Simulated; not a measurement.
# SmAg (Pm-3m): from the cell to its phonons, part 2 of 3

Task: relax SmAg (Pm-3m), then find its harmonic phonons.

DFT PBEsol, scalar-relativistic, plane waves, PAW.

So far. Step 5 (The orders compared): The start carried on is the ferromagnetic one. Step 7 (Tight relaxation): The forces vanish by symmetry and the pressure is -0.005 GPa, within the tolerances set. The cell now holds 25.22 Å³/atom. The relaxed cell has a = 3.695 Å (conventional setting).

In doubt: a part-filled 4f shell, where there is one, can sit in one of many states, so energies may not be the lowest and differences between runs may mislead; derivatives with an open 4f shell can jump between states, which bears on forces and vibrations.

**8. Zone-centre response**

The zone centre comes first: it holds the modes that light can see, as far as symmetry allows. No field response is asked, since the mesh shows no gap.

Contents of input.yaml:

```yaml
crystal:
  lattice:
    - [3.6950183369, 0.0, 0.0]
    - [0.0, 3.6950183369, 0.0]
    - [0.0, 0.0, 3.6950183369]
  atoms:
    - { symbol: Sm, position: [0.5, 0.5, 0.5], spin: 6.32 }
    - { symbol: Ag, position: [0.0, 0.0, 0.0] }
kpoints:
  mp_grid: { grid: [12, 12, 12] }
hamiltonian:
  xc: pbesol
scf:
  occupations: { method: gaussian, width: 0.15 }
output:
  eigenvalues: true
  populations: true
magnetization:
  spin_polarized: true
phonons:
  method: dfpt
```

Command:

```console
dft run input.yaml --threads 8 --pin off --max-ram 14336MiB --backend cpu --events-out ev --progress --plain --runs-dir out
```

Numbers of over 12 decimals in the logs are rounded to 6 here.

The program printed:

```text
[...]
Crystal: 2 atoms, lattice volume = 50.449 Å³
Basis set: ecut = 420 eV, 1021 PW (Γ), exchange–correlation on 50×50×50 points (8 copies of the dense FFT grid, shifted against one another)
Bands: 25, of which v1, the nominal top of the filled ones, is band 18 counted from 1 (17 counted from 0)
Symmetry: 48 space group operations
[...]
k-points: 84 of 1728
[...]
Starting moments: Σ|m| = 6.32 μB on 1 of 2 sites
[...]
SCF 1 converged in 12 iterations: F = -15667.536797 eV  dr2 = 1.95e-8
[...]
a single point of the input's cell can leave the moments in the input for a lower state (scf.lower_state_search): this run first made a single point of its cell. This run's own SCFs start from the density of the state that the single point found, with the moments in the input. The single point stayed on the moments in the input.
k-points: 196 of 1728 (irreducible under 8 space group operations, time reversal used)
[...]
Stability of the state it starts from, as read at its close in the collinear treatment: not read negative (Ritz values of 1 − χ₀K, real part plus size of imaginary part, from 0.45 to 0.79, by its mixing steps under the symmetry group of the SCF that read it); its run was given moments
[...]
SCF iter   8: F=-15667.536797 eV  HF=-15667.536797 eV  |F-HF|=3.64e-12  |Δ(HF+E_count)|=  1.82e-12  Δρ=4.92e-8 (↑4.92e-8 ↓5.26e-9)  dr2=1.07e-12  dr2_m=2.93e-13  M=6.153 μB ∫|m|=6.158 μB  ethr=1.00e-12  ⟨swp⟩=3.8  Hψ=35758  notcnv=0
SCF 2 converged in 8 iterations: F = -15667.536797 eV  dr2 = 1.07e-12
DFPT response loops at Γ: preconditioner auto → Kerker (q_TF=auto, 2.567 Å⁻¹) (partly filled bands, converged f_vac=0.000); β = 1.00, the filter's whole step (`scf.mixing.beta` (0.30) is not read by the response loops under this deck's `scf.mixing.preconditioner`; to damp them name `kerker` or `kerker_dos`, under which they read `scf.mixing.beta`, and type it under 1.00, their step now; both keys bind the ground state too); Broyden in place of MSR1
SCF converged after 8 iterations
Magnetization: 6.1531 μB (20.5766 up, 14.4234 down)
Absolute magnetization: 6.1620 μB (∫|ρ↑−ρ↓|, with the PAW one-centre terms)
[...]
Per-site moments (μB) at R_I (Å): [(5.743416, 1.319992), (0.077304, 1.319992)]
Free energy (F): -15667.536797 eV
[...]
Internal energy: -15667.434503 eV  (E = F + TS)
E sigma→0 (E₀):  -15667.485650 eV
Entropy (-TS):   -0.102294 eV (-51.147 meV/atom)
Fermi energy:    13.726581 eV
[...]
--- Band table (eV; the first three rows and the last of 392) ---
  k-point 0 ↑: bands = [... 14 lower, 13.4247, 13.4443, 13.4443, 13.4443, 13.6125, 13.6125, 13.6125, 14.3996, ... 3 higher]
  k-point 1 ↑: bands = [... 14 lower, 13.4276, 13.4286, 13.4505, 13.4505, 13.6128, 13.6180, 13.6180, 14.3805, ... 3 higher]
  k-point 2 ↑: bands = [... 14 lower, 13.3901, 13.4357, 13.4687, 13.4687, 13.6139, 13.6331, 13.6331, 14.3266, ... 3 higher]
  k-point 195 ↓: bands = [... 14 lower, 12.8426, 12.8426, 14.9141, 17.3375, 17.3375, 17.3375, 17.3749, 17.3749, ... 3 higher]
--- Phonons (Γ-DFPT): 2 representative perturbations + reference, on 196 of 1728 k-points (Σ response iterations 6) ---
  k mesh reduced under 8 symmetry operations, with k and −k counted as one. Each operation leaves every solved perturbation unchanged. A smaller set is not used because it would not reduce the number of displacements times k-points to solve
  ASR residual: 1.253e-4 → 0.000e0 eV/Å²; symmetrization residual: 1.752e-5 eV/Å²
  ASR residual per site (eV/Å²): 4.76e-5 1.25e-4
  Γ frequencies (cm⁻¹): 0.00 0.00 0.00 106.75 106.75 106.75
  non-analytic LO–TO correction: not included (Born effective charges unavailable; polar crystals: no LO–TO splitting at Γ)
--- Löwdin populations: 2 sites ---
  site symbol       q [e]    m [muB]
     0     Sm     16.3698     6.1217
     1     Ag     18.5454     0.0021
  spilling = 0.002422 (of n_electrons = 35.000000)
```

Run time: 11 s. Hardware: 8 threads of AMD EPYC 9R45, shared host; peak memory 1.5 GiB.

Reading the cycles: dr2 is the Hartree energy of the density residual (eV), the measure of convergence; HF is the Harris–Foulkes estimate of the energy, which meets the free energy F at convergence.

This step gave:

```yaml
sum_rule_residual_before_enforcement: 1.25e-4 eV/Å²
point_group: m-3m
highest_optical_mode_at_the_zone_centre_no_lo_to_term: 106.8 cm⁻¹
lowest_optical_zone_centre_mode: 106.8 cm⁻¹
```

Patterns of degenerate modes are one choice out of their space. The modes at Γ (shares of kinetic energy by element, %):

| mode | frequency (cm⁻¹) | symmetry | Sm % | Ag % |
| --- | --- | --- | --- | --- |
| 1 | 0.0 | acoustic | 58 | 42 |
| 2 | 0.0 | acoustic | 58 | 42 |
| 3 | 0.0 | acoustic | 58 | 42 |
| 4 | 106.8 | T1u | 42 | 58 |
| 5 | 106.8 | T1u | 42 | 58 |
| 6 | 106.8 | T1u | 42 | 58 |

Displacements in mode 5 (106.8 cm⁻¹), the largest set to 1:
```
Sm1  0.00 -0.72  0.00
Ag2  0.00  1.00  0.00
```

Before it was imposed, the acoustic sum rule was missed by 1.3e-4 eV/Å². Small misses are needed for a sound result but don't prove that mesh and cutoff are converged. The lowest optical mode is real, 107 cm⁻¹.

**9. Phonons on a q mesh**

Stability and thermal properties need the whole zone. Linear response on a 4×4×4 q mesh gives force constants as far as a supercell of that size would.

Edit input.yaml of step 8 so:

```diff
@@ -21 +21,8 @@
   method: dfpt
+  qmesh: [4, 4, 4]
+  temperatures: { t_max: 1000, t_step: 50 }
+  qpath:
+    path:
+      - [[0.0, 0.0, 0.0], [0.0, 0.5, 0.0], [0.5, 0.5, 0.0], [0.0, 0.0, 0.0], [0.5, 0.5, 0.5], [0.0, 0.5, 0.0]]
+      - [[0.5, 0.5, 0.5], [0.5, 0.5, 0.0]]
+    npoints: 10
```

The program printed:

```text
[...]
Crystal: 2 atoms, lattice volume = 50.449 Å³
Basis set: ecut = 420 eV, 1021 PW (Γ), exchange–correlation on 50×50×50 points (8 copies of the dense FFT grid, shifted against one another)
Bands: 25, of which v1, the nominal top of the filled ones, is band 18 counted from 1 (17 counted from 0)
Symmetry: 48 space group operations
[...]
k-points: 84 of 1728
[...]
Starting moments: Σ|m| = 6.32 μB on 1 of 2 sites
[...]
SCF 1 converged in 12 iterations: F = -15667.536797 eV  dr2 = 1.95e-8
[...]
SCF iter   8: F=-15667.536797 eV  HF=-15667.536797 eV  |F-HF|=3.64e-12  |Δ(HF+E_count)|=    0.00e0  Δρ=9.07e-8 (↑9.07e-8 ↓9.98e-9)  dr2=4.49e-12  dr2_m=9.56e-13  M=6.153 μB ∫|m|=6.158 μB  ethr=1.00e-12  ⟨swp⟩=3.9  Hψ=15409  notcnv=0
SCF 2 converged in 8 iterations: F = -15667.536797 eV  dr2 = 4.49e-12
[...]
SCF iter   1: F=—  HF=-15667.536803 eV  |F-HF|=—  |Δ(HF+E_count)|=         —  Δρ=6.32e-7 (↑6.32e-7 ↓1.15e-7)  dr2=1.42e-10  dr2_m=6.01e-11  M=6.153 μB ∫|m|=6.158 μB  β_m=0.30  ethr=1.53e-8  ⟨swp⟩=3.3  Hψ=28461  notcnv=0
eigensolver tolerance schedule: the retry pair's looser diagonalisation over-reported the residual by 37834.33 of it (diagonalisation noise at 0.23 of the residual, at the tolerance the schedule requests for it); recorded, not acted on — ethr = c·dr2/N_el stays at c = 1.0e-1
[...]
SCF iter   2: F=—  HF=-15667.536797 eV  |F-HF|=—  |Δ(HF+E_count)|=   6.10e-6  Δρ=1.84e-6 (↑1.84e-6 ↓1.52e-7)  dr2=1.57e-9  dr2_m=4.17e-10  M=6.153 μB ∫|m|=6.158 μB  β_m=0.30  ethr=1.00e-12  ⟨swp⟩=3.1  Hψ=9836  notcnv=0
[...]
SCF iter   4: F=-15667.536797 eV  HF=-15667.536797 eV  |F-HF|=0.00e0  |Δ(HF+E_count)|=  3.64e-12  Δρ=1.02e-7 (↑1.02e-7 ↓2.51e-8)  dr2=2.94e-12  dr2_m=1.72e-12  M=6.153 μB ∫|m|=6.158 μB  ethr=1.00e-12  ⟨swp⟩=1.9  Hψ=9750  notcnv=0
SCF 3 converged in 4 iterations: F = -15667.536797 eV  dr2 = 2.94e-12
phonons: the bands overlap, so this run is a metal and interpolates without the dipole-dipole term. If the crystal is really an insulator or semiconductor, its LO-TO splitting is missing
NSCF: frozen V_eff on 84 k-points
[...]
DFPT response loops at q = (0, 0, 0) (fractional): preconditioner auto → Kerker (q_TF=auto, 2.567 Å⁻¹) (partly filled bands, converged f_vac=0.000); β = 1.00, the filter's whole step (`scf.mixing.beta` (0.30) is not read by the response loops under this deck's `scf.mixing.preconditioner`; to damp them name `kerker` or `kerker_dos`, under which they read `scf.mixing.beta`, and type it under 1.00, their step now; both keys bind the ground state too); Broyden in place of MSR1
[...]
SCF converged after 8 iterations
Magnetization: 6.1531 μB (20.5766 up, 14.4234 down)
Absolute magnetization: 6.1620 μB (∫|ρ↑−ρ↓|, with the PAW one-centre terms)
[...]
Per-site moments (μB) at R_I (Å): [(5.743417, 1.319992), (0.077304, 1.319992)]
Free energy (F): -15667.536797 eV
[...]
Internal energy: -15667.434503 eV  (E = F + TS)
E sigma→0 (E₀):  -15667.485650 eV
Entropy (-TS):   -0.102294 eV (-51.147 meV/atom)
Fermi energy:    13.726580 eV
[...]
--- Band table (eV; the first three rows and the last of 168) ---
  k-point 0 ↑: bands = [... 14 lower, 13.4247, 13.4443, 13.4443, 13.4443, 13.6125, 13.6125, 13.6125, 14.3996, ... 3 higher]
  k-point 1 ↑: bands = [... 14 lower, 13.4276, 13.4286, 13.4505, 13.4505, 13.6128, 13.6180, 13.6180, 14.3805, ... 3 higher]
  k-point 2 ↑: bands = [... 14 lower, 13.3901, 13.4357, 13.4687, 13.4687, 13.6139, 13.6331, 13.6331, 14.3266, ... 3 higher]
  k-point 83 ↓: bands = [... 14 lower, 12.8426, 12.8426, 14.9141, 17.3375, 17.3375, 17.3375, 17.3749, 17.3749, ... 3 higher]
--- Phonons (Γ-DFPT): 2 representative perturbations + reference (Σ response iterations 6) ---
  ASR residual: 1.263e-4 → 0.000e0 eV/Å²; symmetrization residual: 1.973e-5 eV/Å²
  ASR residual per site (eV/Å²): 7.56e-5 1.26e-4
  Γ frequencies (cm⁻¹): 0.00 0.00 0.00 106.75 106.75 106.75
--- Phonons (arbitrary-q DFPT): 10 irreducible q on the 4×4×4 mesh ---
  q = [0.0000, 0.0000, 0.0000] (star 1, of the zone-centre solve; hermiticity 1.50e-5, symmetrization 2.30e-11): -0.00 0.00 0.00 106.75 106.75 106.75
  q = [0.0000, 0.0000, 0.2500] (star 6, 4 solved perturbations in 1848 linear systems a pass and spin channel, the states on 588 of 1728 k-point pairs; hermiticity 7.56e-6, symmetrization 1.03e-12): 38.93 38.93 53.93 98.69 98.69 100.82
[...]
q = [0.0000, 0.2500, -0.5000] (star 12, 6 solved perturbations on 588 of 1728 k-point pairs; hermiticity 1.15e-5, symmetrization 1.62e-13): 35.79 54.64 66.33 82.66 97.46 109.56
[...]
sum rule: each row above includes the acoustic sum rule's correction from the zone centre's row sums; it moved no ω² by more than (0.56 cm⁻¹)²
  mesh force constants: q→R imaginary residual 2.77e-18; ASR residual 1.263e-4 → 0.000e0 eV/Å²; symmetrization residual 1.332e-15 eV/Å²
  interpolated dispersion: 62 rows × 6 modes
  density of states and harmonic sums: on the 20×20×20 q-mesh, interpolated from the force constants of a 4×4×4 supercell (no non-analytic term)
  largest difference from the sums on the solved wave vectors: F 1.43e-2 eV, S 1.83e-5 and C_V 4.01e-6 eV/K
  zero-point energy: 0.027571 eV/cell   skipped modes (ω ≤ 0): 3   left out of the sums: 6.25e-5 of the cell's modes: C_V's classical limit lies that fraction below 3 k_B per atom; for a crystal, a wire or a layer, F and S can be off by more, and a phonons.interpolated_qmesh denser along its periods is the remedy for the sampling
--- Löwdin populations: 2 sites ---
  site symbol       q [e]    m [muB]
     0     Sm     16.3698     6.1217
     1     Ag     18.5454     0.0021
  spilling = 0.002422 (of n_electrons = 35.000000)
```

Wall time 4.1 min (8 threads); peak memory 5.6 GiB; 30 min of CPU time.

This step gave:

| Property | Result |
| --- | --- |
| sum-rule residual before enforcement | 1.26e-4 eV/Å² |
| lowest frequency on the path | 0 cm⁻¹ |
| highest frequency on the path or at a solved wavevector | 113.2 cm⁻¹ |
| mean frequency | 74.1 cm⁻¹ |
| Debye temperature (second moment) | 146 K |
| logarithmic mean frequency | 68.5 cm⁻¹ |
| lowest mode on the q mesh (acoustic modes at Γ apart) | 19.89 cm⁻¹ |
| zero-point energy per atom | 13.79 meV |
| heat capacity at 300 K | 24.65 J/(mol atoms K) |
| vibrational entropy at 300 K | 52.85 J/(mol atoms K) |

Frequencies (cm⁻¹) solved at each irreducible wavevector; negative means imaginary. Frequencies by wavevector, by row:

| q in reciprocal lattice units | star | mode 1 | mode 2 | mode 3 | mode 4 | mode 5 | mode 6 |
| --- | --- | --- | --- | --- | --- | --- | --- |
| 0 0 0 | 1 | 0 | 0 | 0 | 106.8 | 106.8 | 106.8 |
| 0 0 0.25 | 6 | 38.9 | 38.9 | 53.9 | 98.7 | 98.7 | 100.8 |
| 0 0 -0.5 | 3 | 63.4 | 63.4 | 70.4 | 82.2 | 82.2 | 98.8 |
| 0 0.25 0.25 | 12 | 25.5 | 51.7 | 75.5 | 82.8 | 92.6 | 107.5 |
| 0 0.25 -0.5 | 12 | 35.8 | 54.6 | 66.3 | 82.7 | 97.5 | 109.6 |
| 0 -0.5 -0.5 | 3 | 19.9 | 19.9 | 65.9 | 83.1 | 113.2 | 113.2 |
| 0.25 0.25 0.25 | 8 | 46.9 | 46.9 | 61.9 | 90.9 | 99.9 | 99.9 |
| 0.25 0.25 -0.5 | 12 | 36.8 | 55 | 76.3 | 79.3 | 96.7 | 109.6 |
| 0.25 -0.5 -0.5 | 6 | 46.6 | 46.6 | 77.1 | 78.2 | 108.3 | 108.3 |
| -0.5 -0.5 -0.5 | 1 | 68.4 | 68.4 | 68.4 | 97.9 | 97.9 | 97.9 |

Interpolated from a 4×4×4 q mesh. The phonon branches at the labelled points (cm⁻¹):

| point | branch 1 | branch 2 | branch 3 | branch 4 | branch 5 | branch 6 |
| --- | --- | --- | --- | --- | --- | --- |
| Γ | 0 | 0 | 0 | 107 | 107 | 107 |
| halfway | 39 | 39 | 54 | 99 | 99 | 101 |
| X | 63 | 63 | 70 | 82 | 82 | 99 |
| halfway | 36 | 55 | 66 | 83 | 98 | 110 |
| M | 20 | 20 | 66 | 83 | 113 | 113 |
| halfway | 26 | 52 | 76 | 83 | 93 | 108 |
| Γ | 0 | 0 | 0 | 107 | 107 | 107 |
| halfway | 47 | 47 | 62 | 91 | 100 | 100 |
| R | 68 | 68 | 68 | 98 | 98 | 98 |
| halfway | 37 | 55 | 76 | 79 | 97 | 110 |
| X | 63 | 63 | 70 | 82 | 82 | 99 |
| jump to R | 68 | 68 | 68 | 98 | 98 | 98 |
| halfway | 47 | 47 | 77 | 78 | 108 | 108 |
| M | 20 | 20 | 66 | 83 | 113 | 113 |

The phonon branches as a text plot (rows in cm⁻¹):

```
    111 |           *********                      ***        ***
    106 |***      ** *   *   **********           *   **    **
    101 |   **   *  *     *    **      **  ***  ***     *  *
     97 |   *****             **    *    ********  **    **
     92 |     *    *       ***          *        *   *
     87 |         *       *** *      **           *   *    *
     83 |      ***********   *         *           *   ***  * ***
     78 |                    *                      *** *    *
     73 |        *                     *          ** * *   **
     68 |      ** * ***       *              *****    ** **   ***
     64 |     ******   ******        ** *   **  **    * **
     59 |    *   *         **              *     **  *  *  *
     54 |   *                  *         ** *      **       *
     50 |     *   *       *  *             *      *    *
     45 |    *      *         *     *   *          *         *
     40 |   *      *                   *              *
     35 |  *         *   *     **                   **        *
     31 |           * *              **
     26 | **         *  * ****     *                           *
     21 |             ****    ****  *                           *
     17 | *                     *
     12 |*                       * *
      7 |*                       *
      2 |                         *
         Γ      X      M          Γ            R        X|R     M
```

[end of part 2 of 3]

[Logs are printed without paths, hosts, clocks, repeated set-up lines and the standing remarks that a program may print on its own settings, such as how far it seeks lower states.]

[Hosts, paths, dates, database ids (printed as entryN), source tags and the programs' standing remarks are cut or masked in the printed files.]
